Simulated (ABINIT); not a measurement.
## Quasiparticle gap of HgS (P3_221) in ABINIT

Aim: the G0W0 gap of HgS (P3_221) on PBE, step by step.

Method: PBE and many-body steps on it, plane waves, in ABINIT 10.8.3.

### Step 1. Starting point

Symmetry: P3_221, No. 154, trigonal system. Conventional cell: a = 4.431 Å, b = 4.431 Å, c = 9.746 Å, α = 90.00°, β = 90.00°, γ = 120.00°. Nearest to Hg lie 2 S at 2.39 Å. Nearest to S lie 2 Hg at 2.39 Å. Farther neighbours and most contacts between anions are not listed.

The cell and positions are those that the Materials Project relaxed with its own functionals (PBE, PBE+U or r2SCAN), kept fixed. Spin-orbit coupling is left out unless a step names it.

### Step 2. Ground state

This step: ABINIT 10.8.3; DFT, PBE, plane waves, norm-conserving pseudopotentials.

The ground-state density comes first.

Contents of run.abi:

```
acell 3*1.0 Angstrom
rprim 
  4.430708136521 0.000000000020 0.000000000000
  -2.215354068278 3.837105802972 0.000000000000
  0.000000000000 0.000000000000 9.745591000000
ntypat 2
znucl 80 16
natom 6
typat 1 1 1 2 2 2
xred 
  0.241550000000 0.000000000000 0.666666666667
  0.758450000000 0.758450000000 -0.000000000000
  0.000000000000 0.241550000000 0.333333333333
  0.543488000000 0.000000000000 0.166666666667
  0.456512000000 0.456512000000 0.500000000000
  0.000000000000 0.543488000000 0.833333333333
pp_dirpath "pseudos"
pseudos "Hg.upf, S.upf"
ecut 29
ngkpt 3 3 2
nshiftk 1
shiftk 0 0 0
kptopt 1
chksymbreak 0
nband 46
occopt 1
tolvrs 1e-08
nstep 60
prtwf 0
optforces 0
optstress 0
indata_prefix "in"
outdata_prefix "out"
tmpdata_prefix "tmp"
```

Command:

```
$ OMP_NUM_THREADS=1 mpirun -n 4 abinit run.abi > log
```

Numbers of over 12 decimals in the logs are rounded to 6 here.

The log of the run:

```text
.Version 10.8.3 of ABINIT. v10.8.2 released Aug 2026.

 Symmetries : space group P3_2 2 1 (#154); Bravais hP (primitive hexag.)
================================================================================
 Values of the parameters that define the memory need of the present run
     intxc =       0    ionmov =       0      iscf =       7    lmnmax =       7
     lnmax =       7     mgfft =      90  mpssoang =       4    mqgrid =    4465
     natom =       6  nloc_mem =       1    nspden =       1   nspinor =       1
    nsppol =       1      nsym =       6    n1xccc =    2501    ntypat =       2
    occopt =       1   xclevel =       2
-    mband =          46        mffmem =           1         mkmem =           2
       mpw =        8400          nfft =      182250          nkpt =           6
================================================================================
  Rough estimation (10% accuracy) of disk space for files :
================================================================================

--------------------------------------------------------------------------------
------------- Echo of variables that govern the present computation ------------
--------------------------------------------------------------------------------
 -outvars: echo values of preprocessed input variables --------
            acell      1.8897261259E+00  1.8897261259E+00  1.8897261259E+00 Bohr

      chksymbreak           0
             ecut      2.90000000E+01 Hartree
-          fftalg         312

              ixc     -101130
              kpt      0.00000000E+00  0.00000000E+00  0.00000000E+00
                       3.33333333E-01  0.00000000E+00  0.00000000E+00
                       3.33333333E-01  3.33333333E-01  0.00000000E+00
                       0.00000000E+00  0.00000000E+00  5.00000000E-01
                       3.33333333E-01  0.00000000E+00  5.00000000E-01
                       3.33333333E-01  3.33333333E-01  5.00000000E-01
         kptrlatt        3    0    0      0    3    0      0    0    2
          kptrlen      2.51184748E+01
P           mkmem           2
            natom           6
            nband          46
            ngfft          45      45      90
             nkpt           6
            nstep          60
             nsym           6
           ntypat           2
              occ      2.000000  2.000000  2.000000  2.000000  2.000000  2.000000
                       2.000000  2.000000  2.000000  2.000000  2.000000  2.000000
                       2.000000  2.000000  2.000000  2.000000  2.000000  2.000000
                       2.000000  2.000000  2.000000  2.000000  2.000000  2.000000
                       2.000000  2.000000  2.000000  2.000000  2.000000  2.000000
                       2.000000  2.000000  2.000000  2.000000  2.000000  2.000000
                       2.000000  2.000000  2.000000  0.000000  0.000000  0.000000
                       0.000000  0.000000  0.000000  0.000000
        optforces           0
        optstress           0
            prtwf           0
            rprim      4.4307081365E+00  2.0000000000E-11  0.0000000000E+00
                      -2.2153540683E+00  3.8371058030E+00  0.0000000000E+00
                       0.0000000000E+00  0.0000000000E+00  9.7455910000E+00
          spgroup         154

           tolvrs      1.00000000E-08

             xred      2.4155000000E-01 -1.8503717077E-17  6.6666666667E-01
                       7.5845000000E-01  7.5845000000E-01  0.0000000000E+00
                      -4.0906729124E-17  2.4155000000E-01  3.3333333333E-01
                       5.4348800000E-01 -1.8503717077E-17  1.6666666667E-01
[...]
znucl       80.00000   16.00000

================================================================================

 chkinp: Checking input parameters for consistency.

================================================================================
== DATASET  1 ==================================================================
-   mpi_nproc: 4, omp_nthreads: 1 (-1 if OMP is not activated)

--- !DatasetInfo
iteration_state: {dtset: 1, }
dimensions: {natom: 6, nkpt: 6, mband: 46, nsppol: 1, nspinor: 1, nspden: 1, mpw: 8400, }
cutoff_energies: {ecut:  29.0, pawecutdg:  -1.0, }
electrons: {nelect:   7.80000000E+01, charge:   0.00000000E+00, occopt:   1.00000000E+00, tsmear:   1.00000000E-02, }

 Real(R)+Recip(G) space primitive vectors, cartesian coordinates (Bohr,Bohr^-1):
 R(1)=  8.3728249  0.0000000  0.0000000  G(1)=  0.1194340  0.0689553  0.0000000
 R(2)= -4.1864125  7.2510791  0.0000000  G(2)=  0.0000000  0.1379105  0.0000000
 R(3)=  0.0000000  0.0000000 18.4164979  G(3)=  0.0000000  0.0000000  0.0542991
 Unit cell volume ucvol=  1.1181027E+03 bohr^3
 Angles (23,13,12)=  9.00000000E+01  9.00000000E+01  1.20000000E+02 degrees

 getcut: wavevector=  0.0000  0.0000  0.0000  ngfft=  45  45  90
         ecut(hartree)=     29.000   => boxcut(ratio)=   2.01591

--- Pseudopotential description ------------------------------------------------
- Hg Generated using ONCVPSP code by D. R. Hamann
- 80.00000  20.00000  171031                  znucl, zion, pspdat
12 -101130 3 -1 1262                          pspcod,pspxc,lmax,lloc,mmax
     nproj     2     2     2     1
  pspatm : epsatm=   30.47472117
         --- l  ekb(1:nproj) -->
[...]
3    0.937191
 pspatm: atomic psp has been read  and splines computed

- S Generated using ONCVPSP code by D. R. Hamann
- 16.00000   6.00000  171031                  znucl, zion, pspdat
12 -101130 2 -1 1146                          pspcod,pspxc,lmax,lloc,mmax
     nproj     2     2     2     0
  pspatm : epsatm=    9.01821529
         --- l  ekb(1:nproj) -->
[...]
pspatm: atomic psp has been read  and splines computed

   9.24134713E+03                                ecore*ucvol(ha*bohr**3)
--------------------------------------------------------------------------------

_setup2: Arith. and geom. avg. npw (full set) are    8337.944    8337.909

================================================================================

--- !BeginCycle
iteration_state: {dtset: 1, }
solver: {iscf: 7, nstep: 60, nline: 4, wfoptalg: 0, }
tolerances: {tolvrs: 1.00E-08, }

     iter   Etot(hartree)      deltaE(h)  residm     vres2
 ETOT  1  -531.64684005604    -5.316E+02 1.230E-01 1.479E+03
 ETOT  2  -532.79740045519    -1.151E+00 1.733E-02 1.008E+03
 ETOT  3  -532.99721888273    -1.998E-01 8.032E-03 1.945E+01
 ETOT  4  -533.00019795229    -2.979E-03 9.369E-04 3.019E+00
 ETOT  5  -533.00070145839    -5.035E-04 7.487E-04 1.527E-01
 ETOT  6  -533.00073575441    -3.430E-05 9.952E-05 2.547E-03
 ETOT  7  -533.00073584677    -9.236E-08 6.948E-05 4.302E-04
 ETOT  8  -533.00073590940    -6.263E-08 1.337E-05 1.368E-05
 ETOT  9  -533.00073591158    -2.176E-09 1.072E-05 2.370E-07
 ETOT 10  -533.00073591163    -5.571E-11 6.136E-06 1.691E-08
 ETOT 11  -533.00073591163     2.842E-12 9.731E-06 9.692E-10

 At SCF step   11       vres2   =  9.69E-10 < tolvrs=  1.00E-08 =>converged.

--- !ResultsGS
iteration_state: {dtset: 1, }
comment   : Summary of ground state results
lattice_vectors:
- [  8.3728249,   0.0000000,   0.0000000, ]
- [ -4.1864125,   7.2510791,   0.0000000, ]
- [  0.0000000,   0.0000000,  18.4164979, ]
lattice_lengths: [   8.37282,    8.37282,   18.41650, ]
lattice_angles: [ 90.000,  90.000, 120.000, ] # degrees, (23, 13, 12)
lattice_volume:   1.1181027E+03
convergence: {deltae:  2.842E-12, res2:  9.692E-10, residm:  9.731E-06, diffor:  0.000E+00, }
etotal    :  -5.33000736E+02
entropy   :   0.00000000E+00
fermie    :   1.33380578E-01
cartesian_stress_tensor: null
pressure_GPa: null
xred      :
- [  2.4155E-01,  -1.8504E-17,   6.6667E-01, Hg]
- [  7.5845E-01,   7.5845E-01,   0.0000E+00, Hg]
- [ -4.0907E-17,   2.4155E-01,   3.3333E-01, Hg]
- [  5.4349E-01,  -1.8504E-17,   1.6667E-01,  S]
- [  4.5651E-01,   4.5651E-01,   5.0000E-01,  S]
- [ -4.0907E-17,   5.4349E-01,   8.3333E-01,  S]
cartesian_forces: null
force_length_stats: {min: null, max: null, mean: null, }

 Integrated electronic density in atomic spheres:
 ------------------------------------------------
 Atom  Sphere_radius  Integrated_density
[...]
================================================================================

 ----iterations are completed or convergence reached----

 Mean square residual over all n,k,spin=   44.667E-09; max=  97.314E-07
 reduced coordinates (array xred) for    6 atoms
[...]
0.758450000000      0.758450000000      0.000000000000
      -0.000000000000      0.241550000000      0.333333333333
       0.543488000000     -0.000000000000      0.166666666667
       0.456512000000      0.456512000000      0.500000000000
      -0.000000000000      0.543488000000      0.833333333333
 rms dE/dt=  0.0000E+00; max dE/dt=  0.0000E+00; dE/dt below (all hartree)
    1       0.000000000000      0.000000000000      0.000000000000
    2       0.000000000000      0.000000000000      0.000000000000
    3       0.000000000000      0.000000000000      0.000000000000
    4       0.000000000000      0.000000000000      0.000000000000
    5       0.000000000000      0.000000000000      0.000000000000
    6       0.000000000000      0.000000000000      0.000000000000

 cartesian coordinates (angstrom) at end:
    1      1.070238     4.83e-12     6.497061
    2      1.680235     2.910253     0.000000
    3     -0.535119     0.926853     3.248530
    4      2.408037     1.087e-11     1.624265
    5      1.011336     1.751685     4.872795
    6     -1.204018     2.085421     8.121326
 length scales=  1.889726125908  1.889726125908  1.889726125908 bohr
              =  1.000000000000  1.000000000000  1.000000000000 angstroms
 prteigrs : about to open file out_EIG
 Fermi (or HOMO) energy (hartree) =   0.13338   Average Vxc (hartree)=  -0.34040
 Eigenvalues (hartree) for nkpt=   6  k points:
 kpt#   1, nband= 46, wtk=  0.05556, kpt=  0.0000  0.0000  0.0000 (reduced coord)
  -4.06236   -4.06236   -4.06236   -2.16758   -2.16758   -2.16754   -2.16131   -2.16130
  -2.16130   -2.16087   -2.16087   -2.16085   -0.33025   -0.29927   -0.29927   -0.11756
  -0.11756   -0.09979   -0.09798   -0.09798   -0.09010   -0.08510   -0.08214   -0.08214
  -0.07492   -0.07492   -0.07365   -0.07365   -0.07070   -0.07037    0.00040    0.00040
   0.07221    0.07577    0.08867    0.08867    0.12972    0.13294    0.13294    0.19519
   0.25973    0.25973    0.30483    0.30483    0.33694    0.37306
 prteigrs : prtvol=0 or 1, do not print more k-points.

--- !EnergyTerms
iteration_state     : {dtset: 1, }
comment             : Components of total free energy in Hartree
kinetic             :  1.54166549787644E+02
hartree             :  1.63515792378123E+02
xc                  : -9.22050825864934E+01
Ewald energy        : -2.88702031799302E+02
psp_core            :  8.26520412333267E+00
local_psp           : -5.01027696913098E+02
non_local_psp       :  2.29865290981639E+01
total_energy        : -5.33000735911630E+02
total_energy_eV     : -1.45036888942835E+04
band_energy         : -6.65578833064326E+01

== END DATASET(S) ==============================================================
================================================================================

 -outvars: echo values of variables after computation  --------
           etotal     -5.3300073591E+02
            nband          46
             nkpt           6
          spgroup         154
 [... the other variables as echoed above ...]

 Calculation completed.
```

The job ended after 50 s (4 MPI ranks of Arm Neoverse V1, shared host; peak memory 0.44 GiB).

Numbers from this step:

```
total energy               : -14503.6889 eV
gap                        : 1.682 eV
k of the valence top       : 0, 0, 0.5
k of the conduction bottom : 0, 0, 0
least direct gap           : 1.694 eV
```

The gap is indirect, with the least direct gap 0.012 eV higher.

(Part 1 of 3 ends here.)

[Paths, hosts, dates, memory and timing lines, banners, echoed tables and standing remarks are left out of the program output.]

[Logs are printed without paths, hosts, clocks, repeated set-up lines and the standing remarks that a program may print on its own settings, such as how far it seeks lower states.]

[Runs of the session that timed out or met a known fault of the program may be left out.]

[Hosts, paths, dates, database ids (printed as entryN), source tags and the programs' standing remarks are cut or masked in the printed files.]

[G0W0 gaps are taken among the corrected bands and points alone; a level outside them can change the order at an edge.]

[Where the unnamed code stands beside ABINIT at settings called matched, ABINIT's density can come from a denser mesh and the files from another edition; pairs whose starting gaps differed by over 0.03 eV were left out, so agreement reads better than it is.]
